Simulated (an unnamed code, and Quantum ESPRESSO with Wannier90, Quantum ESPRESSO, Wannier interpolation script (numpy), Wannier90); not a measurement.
# Do two codes agree on the Hall response of TlCrTe2?

The same cell of TlCrTe2 goes through two programs. Which numbers are robust?

Method: PBE, plane waves, spinors with spin–orbit coupling; Wannier interpolation, in the unnamed code, and Quantum ESPRESSO with Wannier90.

### Step 1. Starting point

The structure is trigonal, space group P-3m1 (No. 164). Conventional cell: a = 4.110 Å, b = 4.110 Å, c = 7.949 Å, α = 90.00°, β = 90.00°, γ = 120.00°. Nearest to Cr lie 6 Te at 2.78 Å. Nearest to Tl lie 6 Te at 3.46 Å. Te has 3 Cr at 2.78 Å and 3 Tl at 3.46 Å nearest. Farther neighbours and most contacts between anions are not listed.

The cell is taken from the Materials Project. The cell comes from a database of computed structures and need not be a phase that has been made.

### Step 2. Self-consistent run, the unnamed code

Without spin–orbit coupling the anomalous Hall conductivity of a collinear magnet vanishes, so the run uses two-component states. It also sets the energy scale for the windows of the Wannier step. With the coupling on, the direction of the moments lowers the symmetry and decides which components may be finite. A path through the zone is solved too, as a test for the model.

Starting order: parallel moments, majority spin along (0.00, 0.00, 1.00).

File input.yaml:

```yaml
crystal:
  lattice:
    - [4.1098329924, 0.0, 0.0]
    - [-2.0549164962, 3.5592197767, 0.0]
    - [0.0, 0.0, 7.94888338]
  atoms:
    - { symbol: Cr, position: [0.0, 0.0, 0.5], spin: 3.0, spin_axis: [0.0, 0.0, 1.0] }
    - { symbol: Tl, position: [0.0, 0.0, 0.0] }
    - { symbol: Te, position: [0.66666667, 0.33333333, 0.68330262] }
    - { symbol: Te, position: [0.33333333, 0.66666667, 0.31669738] }
kpoints:
  mp_grid: { grid: [6, 6, 3] }
  band_path:
    path:
      - [0.0, 0.0, 0.0]
      - [0.5, 0.0, 0.0]
      - [0.3333333333, 0.3333333333, 0.0]
      - [0.0, 0.0, 0.0]
      - [0.0, 0.0, 0.5]
      - [0.5, 0.0, 0.5]
    npoints: 15
scf:
  occupations: { method: fermi_dirac, width: 0.05 }
  n_extra_bands: 17
  max_iter: 120
hamiltonian:
  xc: pbe
  pseudopotentials: { kind: nc_fr }
magnetization:
  noncollinear: true
  spin_orbit: true
basis:
  ecutwfc: 1020.0
output:
  write_bands: true
  eigenvalues: true
checkpoint:
  write: ck
```

Run with:

```
> dft run input.yaml --threads 4 --pin off --max-ram 9216MiB --backend cpu --events-out ev --progress --plain --runs-dir out
```

Numbers of over 12 decimals in the logs are rounded to 6 here.

Output:

```text
Warning: basis.ecutwfc = 1020 eV is below the records' recommended 1278.935154 eV, and the density's cutoff is lower with it unless basis.ecutrho_ratio is high enough to keep the records' density cutoff: compare with a run at a higher cutoff
scf.n_extra_bands = 17 over 59 filled bands (N_el = 59.0): the run solves 76 bands
Engine: dft, aarch64-unknown-linux-gnu
Pseudopotentials: kind: nc_fr
[...]
k-point 0: bands = [... 55 lower, 9.1619, 9.2246, 9.6809, 9.7508, 11.0787, 11.0823, 11.1067, 11.4903, ... 13 higher]
  k-point 1: bands = [... 55 lower, 9.7436, 9.8134, 10.0866, 10.1682, 11.0385, 11.0627, 11.0716, 11.4416, ... 13 higher]
  k-point 2: bands = [... 55 lower, 8.7981, 9.0637, 9.2551, 9.4941, 10.2599, 10.9719, 11.1553, 11.4719, ... 13 higher]
  k-point 16: bands = [... 55 lower, 7.9383, 8.1096, 8.4295, 8.4411, 9.9611, 10.1038, 10.5308, 11.0136, ... 13 higher]
[key lines of the parts left out:]
SCF converged after 12 iterations
Magnetization: |M| = 3.1083 μB,  M = (+0.0000, -0.0000, +3.1083) μB
Free energy (F): -9773.132189 eV
Fermi energy:    9.766978 eV
```

Wall time 2.6 min (4 threads of Arm Neoverse V1, shared host); peak memory 3.1 GiB; 10 min of CPU time.

Read from the output:

```
Fermi energy  : 9.767 eV
magnetization : 3.108 μB
```

The run ends ferromagnetic, in the typed pattern.

The cutoff lies under the one recommended for these potentials, to save time; total energies need not be converged at it.

### Step 3. Wannier functions

Hall sums need up to millions of k-points, far too many to solve directly. Wannier functions carry the Hamiltonian from a coarse mesh to any point. States in the frozen window are kept exactly on the mesh, and the wide outer window gives the s and p orbitals states to project on.

Trial orbitals: Cr 4s, Cr 3d, Tl 6s, Tl 6p, Tl 5d, Te 5s and Te 5p (46 spinor functions). The windows are counted from the Fermi energy of the run before: outer to 11.8 eV above it, frozen to 3.0 eV.

input.yaml, the sections that differ from step 2:

```yaml
kpoints:
  mp_grid: { grid: [6, 6, 3] }
checkpoint:
  read: ck
  post_process_only: true
output:
  wannier:
    kmesh: [4, 4, 3]
    projections:
      - { species: Cr, l: s, shell: 4 }
      - { species: Cr, l: d, shell: 3 }
      - { species: Tl, l: s, shell: 6 }
      - { species: Tl, l: p, shell: 6 }
      - { species: Tl, l: d, shell: 5 }
      - { species: Te, l: s, shell: 5 }
      - { species: Te, l: p, shell: 5 }
    seedname: w
    disentanglement:
      window: [-3.15, 21.58]
      frozen_window: [-3.15, 12.77]
      conv_tol: 1.0e-07
      mix: 1.0
    minimise: true
    conv_tol: 1.0e-05
    max_iter: 1500
    write_tb: true
    ahc: { kmesh: [12, 12, 9], sigma_tolerance_s_per_cm: 25.0 }
# crystal, scf, hamiltonian, magnetization, basis: as in step 2
```

Output:

```text
[...]
Crystal: 4 atoms, lattice volume = 116.275 Å³
Basis set: ecut = 1020 eV, 8657 PW (Γ)
Bands: 76, of which v1, the nominal top of the filled ones, is band 59 counted from 1 (58 counted from 0)
Symmetry: 6 space group operations + 6 with time reversal
[...]
k-points: 17 of 108 (time reversal used)
Projection manifold: j_resolved (fully-relativistic pseudo-atomic orbitals)
[...]
WARN: <dir> 966 periodic images of 934 elements of H(R) lie 4.88e-4 to 1.95e-3 Å beyond their element's nearest image, near the 9.77e-4 Å window within which an element is shared among its images; whether they share it moves the interpolated H(k) by 7.3e-2 eV (Frobenius norm, root mean square over the Brillouin zone); at the model's own mesh points H(k) does not change
[key lines of the parts left out:]
Magnetization: |M| = 3.1083 μB,  M = (+0.0000, -0.0000, +3.1083) μB
Free energy (F): -9773.132189 eV
Fermi energy:    9.766978 eV
```

It took 2.5 min on 4 threads; peak memory 2.1 GiB; 9.7 min of CPU time.

Read from the output:

| Property | Result |
| --- | --- |
| gauge-invariant spread | 60.44 Å² |
| total spread | 73.87 Å² |
| line searches of the spread | 72 |
| subspace iterations | 41 |
| mean miss of frozen states between mesh points | 0.009358 eV |

The run warns that some states missed the solver's threshold; the test on the path below shows whether that reached the model.

### Step 4. Sums over the zone

The Berry curvature peaks sharply where spin–orbit coupling splits states near the Fermi energy, so the sum is repeated on finer meshes, and a temperature smooths the occupation step.

A script picks the subspace from the projections, lowers the spread by a short descent, and takes spin and orbital operators from the orthonormalised projections. Pairs of states closer than 0.02 eV are damped in the spin and orbital sums (the key broadening serves the optics alone). Meshes are rounded to multiples of the Wannier mesh, and the results are averaged over the point group, which imposes its zeros and equalities. The tops of the windows are set anew from the energies on the Wannier mesh. Vectors are given as (σ_yz, σ_zx, σ_xy). The axis is that of the majority spin, which the programs print as a positive magnetization (up less down electrons); the magnetic moment of electrons points against their spin, so papers that count along it give the other sign.

File berry.in:

```
seed = w
model = projections
fermi_energy = 9.76698
temperature = 300
threads = 4
electrons = 31
moments = 0.000 0.000 2.915  -0.000 0.000 -0.006  -0.000 -0.000 -0.079  -0.000 -0.000 -0.079
meshes = 20 20 15  40 40 30  60 60 45
reduce_mesh = true
outer_window = -3.15 21.51
frozen_window = -3.15 12.77
subspace_iterations = 15
spread_steps = 150
start = atomic
broadening = 0.1
plane = -0.5 -0.5 -0.0  1 0 0  0 1 0
plane_points = 61
node_window = 0.2
node_mesh = 10
tight_binding_limit = true
bands_file = bands.tsv
path = 0 0 0  0.5 -0 0  0.33333333 0.33333333 0  0 0 0  0 0 0.5  0.5 -0 0.5
check_window = 1.5
```

Run with:

```
> python berry.py berry.in
```

Output:

```text
Wannier interpolation of Berry-phase quantities

 bands 106, functions 46, k-points 48 (4 4 3), neighbours 8
 states in the outer window: 60 to 77; frozen: 37 to 42
 subspace: Omega_I = 59.9890 A^2 after 15 iterations; least singular value of the projections 3.39e-01; spread descent 150 steps; share on the trial orbitals 0.9877
 total spread 73.8800 A^2
   n      centre (A)                     spread (A^2)
   1    0.0000    0.0001    3.9744     3.6122
   2    0.0001    0.0000    3.9745     4.1019
   3    0.0000    0.0000    3.9744     0.8001
   4   -0.0002    0.0000    3.9745     1.3085
   5    0.0000    0.0000    3.9744     0.7960
   6    0.0002    0.0000    3.9744     1.1221
[...]
sums are averaged over 12 operations of the point group (6 with time reversal)
 Fermi level of the model for 31 electrons at 300 K: 9.7616 eV (-5 meV from the typed one)

 bands on the path within 1.5 eV of the Fermi level: miss against the run's own, r.m.s. 25.5 meV, largest 117 meV (1169 levels)
 model ready after 28 s

 anomalous Hall conductivity at the Fermi level (S/cm)
   mesh            T = 0: yz          zx          xy    |  T: yz          zx          xy       seconds   points summed
   20   20   15          0.0         0.0       -78.8  |         0.0         0.0       -64.7       8.1      6000
   40   40   30          0.0         0.0      -129.6  |         0.0         0.0       -90.9       7.5      5568
   60   60   45          0.0         0.0      -124.8  |         0.0         0.0       -89.1      22.1     16752
 mesh 20 20 15: spin Hall z:xy x:yz y:zx      92.6      38.7      31.3; orbital    -209.1    -132.5     -50.3; Nernst   0.000   0.000  -0.420
 mesh 40 40 30: spin Hall z:xy x:yz y:zx      96.0      38.5      15.1; orbital    -209.6    -136.6     -65.6; Nernst   0.000   0.000  -0.580
 mesh 60 60 45: spin Hall z:xy x:yz y:zx      98.5      37.4      17.1; orbital    -205.1    -136.6     -58.9; Nernst   0.000   0.000  -0.464
 without the off-diagonal position elements, mesh 40 40 30, at T:         0.0         0.0       -86.4
 largest part removed by the averaging on the shifted mesh 20 20 15 (noise of model and mesh): ahc 4, shc 19, ohc 14

 at the Fermi level, T = 300 K: states below 31.000, density of states 1.127 /eV a cell
 anomalous Nernst conductivity yz zx xy (A/(m K)):     0.000     0.000    -0.464
 plasma energies xx yy zz (eV):    2.295    2.295    2.023
 spin moment of the model (muB):    0.000    0.000    3.055
 orbital moment about the atoms (muB):   0.0000   0.0000  -0.0321
 spin Hall conductivity ((hbar/e) S/cm); rows current, columns field
   x        24.9        0.0        0.0
             0.0      -24.9       37.4
             0.0      -17.1        0.0
   y         0.0      -24.9      -37.4
           -24.9        0.0        0.0
            17.1        0.0        0.0
   z         0.0       98.5        0.0
           -98.5        0.0        0.0
             0.0        0.0        0.0
 orbital (atom-centred) Hall conductivity ((hbar/e) S/cm); rows current, columns field
   x       146.4        0.0        0.0
             0.0     -146.4     -136.6
             0.0       58.9        0.0
   y         0.0     -146.4      136.6
          -146.4        0.0        0.0
           -58.9        0.0        0.0
   z         0.0     -205.1        0.0
           205.1        0.0        0.0
             0.0        0.0        0.0
[...]
curvature map on 61 x 61 points: largest |Omega| x y z (A^2)       15.4       17.3       18.9

 touching points of neighbouring bands within 0.2 eV: 2 found (1 s; the search isn't exhaustive)
    k (fractional)              lower band  E-EF (eV)  Chern number
   0.0000  -0.0001   0.2534       30       0.031       -1
   0.0000  -0.0013   0.2718       29       0.035 line or unresolved

 done after 80 s
```

Elapsed: 81 s, on 4 threads; peak memory 0.46 GiB; 3.6 min of CPU time.

The model follows the run's bands within 1.5 eV of the Fermi energy to 25 meV r.m.s. and 117 meV at worst, inside the 50 and 400 meV that were set as limits.

On the meshes from coarse to fine the Hall conductivity along the spin axis at 300 K reads -65, -91 and -89 S/cm. The last step changes it by about 2 %.

On the meshes from coarse to fine the spin Hall component z:xy at 300 K reads 93, 96 and 98 (hbar/e) S/cm. The last step changes it by about 3 %, in the same direction as the step before and not much less, so it is still drifting.

T = 300 K, mesh [60, 60, 45]. Anomalous Hall conductivity, xy against shift of the Fermi energy, zero at the neutral filling:

| shift of the Fermi energy (eV) | anomalous Hall conductivity, xy (S/cm) |
| --- | --- |
| -1.50 | 137 |
| -1.35 | -1.2 |
| -1.20 | 120 |
| -1.05 | 586 |
| -0.95 | 458 |
| -0.80 | -13.2 |
| -0.65 | -213 |
| -0.50 | -228 |
| -0.35 | -138 |
| -0.20 | -82.2 |
| -0.05 | -95.2 |
| 0.00 | -89.1 |
| 0.05 | -35.5 |
| 0.20 | 67.3 |
| 0.35 | 188 |
| 0.50 | 330 |
| 0.65 | 96.9 |
| 0.80 | -363 |
| 0.95 | -444 |
| 1.05 | -433 |
| 1.20 | -670 |
| 1.35 | -815 |
| 1.50 | -679 |

T = 300 K, mesh [60, 60, 45]. Spin Hall conductivity, z:xy against shift of the Fermi energy, zero at the neutral filling:

| shift of the Fermi energy (eV) | spin Hall conductivity, z:xy ((hbar/e) S/cm) |
| --- | --- |
| -1.50 | 261 |
| -1.40 | 237 |
| -1.35 | 263 |
| -1.25 | 276 |
| -1.20 | 234 |
| -1.10 | 178 |
| -1.00 | 282 |
| -0.95 | 367 |
| -0.85 | 452 |
| -0.75 | 475 |
| -0.70 | 468 |
| -0.60 | 450 |
| -0.55 | 431 |
| -0.45 | 407 |
| -0.35 | 390 |
| -0.30 | 350 |
| -0.20 | 256 |
| -0.10 | 175 |
| -0.05 | 137 |
| 0.00 | 98.5 |
| 0.05 | 55.2 |
| 0.10 | 21.5 |
| 0.20 | -17.2 |
| 0.30 | -60 |
| 0.35 | -82.9 |
| 0.45 | -126 |
| 0.55 | -234 |
| 0.60 | -173 |
| 0.70 | 78 |
| 0.75 | 137 |
| 0.85 | 178 |
| 0.95 | 103 |
| 1.00 | 45.2 |
| 1.10 | -72.8 |
| 1.20 | -224 |
| 1.25 | -341 |
| 1.35 | -425 |
| 1.40 | -352 |
| 1.50 | -304 |

### Step 5. The state with spin–orbit coupling, Quantum ESPRESSO

The second program starts from the same cell and the same pattern of moments (typed as fractions of the valence charge, somewhat larger).

Starting order: parallel moments, majority spin along (0.00, 0.00, 1.00).

File scf.in:

```
&control
  calculation = 'scf', prefix = 'w', outdir = './tmp', pseudo_dir = './pseudo'
/
&system
  ibrav = 0, nat = 4, ntyp = 3
  ecutwfc = 80
  occupations = 'smearing', smearing = 'mp', degauss = 0.009996
  nbnd = 77
  noncolin = .true., lspinorb = .true.
  starting_magnetization(1) = 0.321, angle1(1) = 0.0000, angle2(1) = 0.0000
/
&electrons
  conv_thr = 1e-09, mixing_beta = 0.4, mixing_mode = 'plain', electron_maxstep = 100
/
CELL_PARAMETERS angstrom
 4.10983299 0.00000000 0.00000000
 -2.05491650 3.55921978 0.00000000
 0.00000000 0.00000000 7.94888338
ATOMIC_SPECIES
 Cr 1.0 Cr.upf
 Tl 1.0 Tl.upf
 Te 1.0 Te.upf
ATOMIC_POSITIONS crystal
 Cr 0.00000000 0.00000000 0.50000000
 Tl 0.00000000 0.00000000 0.00000000
 Te 0.66666667 0.33333333 0.68330262
 Te 0.33333333 0.66666667 0.31669738
K_POINTS automatic
 8 8 4 0 0 0
```

Run with:

```
> OMP_NUM_THREADS=1 mpirun -n 4 pw.x -nk 4 -in scf.in > scf.out
```

Output:

```text
[excerpt: banner, timings and solver notes left out]
Program PWSCF v.7.5 starts
     bravais-lattice index     =            0
     lattice parameter (alat)  =       7.7665  a.u.
     unit-cell volume          =     784.6603 (a.u.)^3
     number of atoms/cell      =            4
     number of atomic types    =            3
     number of electrons       =        59.00
     number of Kohn-Sham states=           77
[...]
Called by *egterg:
     Called by h_psi:
     General routines
     Parallel routines
=------------------------------------------------------------------------------=
   JOB DONE.
=------------------------------------------------------------------------------=
=------------------------------------------------------------------------------=
   JOB DONE.
=------------------------------------------------------------------------------=
[key lines of the parts left out:]
total magnetization       =    -0.00     0.00     3.07 Bohr mag/cell
!    total energy              =    -718.63291105 Ry
the Fermi energy is     9.7769 ev
convergence has been achieved in  45 iterations
```

Numbers from this step:

* Fermi energy: 9.777 eV
* magnetization: 0, 0, 3.07 μB
* absolute magnetization: 3.96 μB

The run ends ferromagnetic, in the typed pattern.

### Step 6. States on the Wannier mesh

This interface needs every point of a uniform mesh, without symmetry, and many empty states for the outer window.

File nscf.in:

```
&control
  calculation = 'nscf', prefix = 'w', outdir = './tmp', pseudo_dir = './pseudo', verbosity = 'low'
/
&system
  ibrav = 0, nat = 4, ntyp = 3
  ecutwfc = 80
  occupations = 'smearing', smearing = 'mp', degauss = 0.009996
  nbnd = 99
  noncolin = .true., lspinorb = .true.
  starting_magnetization(1) = 0.321, angle1(1) = 0.0000, angle2(1) = 0.0000
  nosym = .true., noinv = .true.
/
&electrons
  conv_thr = 1e-09, mixing_beta = 0.4, mixing_mode = 'plain', electron_maxstep = 100, diago_full_acc = .true.
/
CELL_PARAMETERS angstrom
 4.10983299 0.00000000 0.00000000
 -2.05491650 3.55921978 0.00000000
 0.00000000 0.00000000 7.94888338
ATOMIC_SPECIES
 Cr 1.0 Cr.upf
 Tl 1.0 Tl.upf
 Te 1.0 Te.upf
ATOMIC_POSITIONS crystal
 Cr 0.00000000 0.00000000 0.50000000
 Tl 0.00000000 0.00000000 0.00000000
 Te 0.66666667 0.33333333 0.68330262
 Te 0.33333333 0.66666667 0.31669738
K_POINTS crystal
48
 0.0000000000 0.0000000000 0.0000000000 0.02083333
 0.0000000000 0.0000000000 0.3333333333 0.02083333
 0.0000000000 0.0000000000 0.6666666667 0.02083333
 ... (the rest of the uniform mesh)
```

Run with:

```
> OMP_NUM_THREADS=1 mpirun -n 4 pw.x -nk 4 -in nscf.in > nscf.out
```

Output:

```text
[excerpt: banner, timings and solver notes left out]
[banner, memory and clock lines left out]
     bravais-lattice index     =            0
     lattice parameter (alat)  =       7.7665  a.u.
     unit-cell volume          =     784.6603 (a.u.)^3
     number of atoms/cell      =            4
     number of atomic types    =            3
     number of electrons       =        59.00
     number of Kohn-Sham states=           99
     kinetic-energy cutoff     =      80.0000  Ry
     charge density cutoff     =     320.0000  Ry
[...]
11.5320  11.7134  12.0695  12.2758  12.5482  12.8738  13.2185  13.4330
    15.3389  15.8747  16.3106  16.5708  16.7650  17.1008  17.2314  17.5866
    17.8681  17.9727  18.5253  18.7118  19.4377  19.7862  20.5331  20.5793
    21.1590  21.3596  21.6291  21.9589  22.2286  22.3805  22.4042  22.5469
    22.6946  22.8266  23.5872
     the Fermi energy is     9.8100 ev
     (compare with:     9.7769 eV, computed in scf)
     XML data file, pseudopotentials, collected wavefunctions
```

### Step 7. Overlaps, projections and spin matrices

Overlaps between neighbouring points give spreads and the position operator; the spin matrices serve the spin current.

File pw2wan.in:

```
&inputpp
  outdir = './tmp', prefix = 'w', seedname = 'w'
  write_mmn = .true., write_amn = .true., write_spn = .true., spn_formatted = .true.
/
```

Run with:

```
> OMP_NUM_THREADS=1 mpirun -n 4 pw2wannier90.x -in pw2wan.in > pw2wannier90.out
```

Output:

```text
[excerpt: banner, timings and solver notes left out]
[banner, memory and clock lines left out]
     Reading nscf_save data
     ./tmp/w.save/
     IMPORTANT: XC functional enforced from input :
     Exchange-correlation= PBE
                           (   1   4   3   4   0   0   0)
     Any further DFT definition will be discarded
     Please, verify this is what you really want
     Reading collected, re-writing distributed wavefunctions
      Spin CASE ( non-collinear )
  Wannier mode is: standalone
  -----------------
  *** Reading nnkp
  -----------------
[...]
0.000000    0.000000    0.967057  2  1  1    1.000000
[... cut ...]
  *** Compute  A projections
  Number of local k points =       48
  AMN calculated
  ---------------
  *** Compute  M
  ---------------
  Number of local k points =       48
  MMN calculated
  ------------------
  *** Compute  Spin
  ------------------
  Number of local k points =       48
  SPIN calculated
  *** Orbital terms are not computed
  *** SHC terms are not computed
  ----------------
  *** Write bands
  ----------------
  *** Plot info is not printed
  *** Parity info is not printed
  ------------
  *** Stop pp
  ------------
     Internal routines:
     Internal routines:
```

(Continued in part 2 of 2.)

[Logs and program files are shortened in this print: banners, set-up blocks, solver, clock and traceback lines can be left out without a mark of their own.]

[Logs are printed without paths, hosts, clocks, repeated set-up lines and the standing remarks that a program may print on its own settings, such as how far it seeks lower states.]

[Hosts, paths, dates, database ids (printed as entryN), source tags and the programs' standing remarks are cut or masked in the printed files.]

[Where a cell is said to come from a database of computed structures, the database is the Materials Project.]

[Lattice constants of own cells that a recipe calls measured were typed without a cited source.]
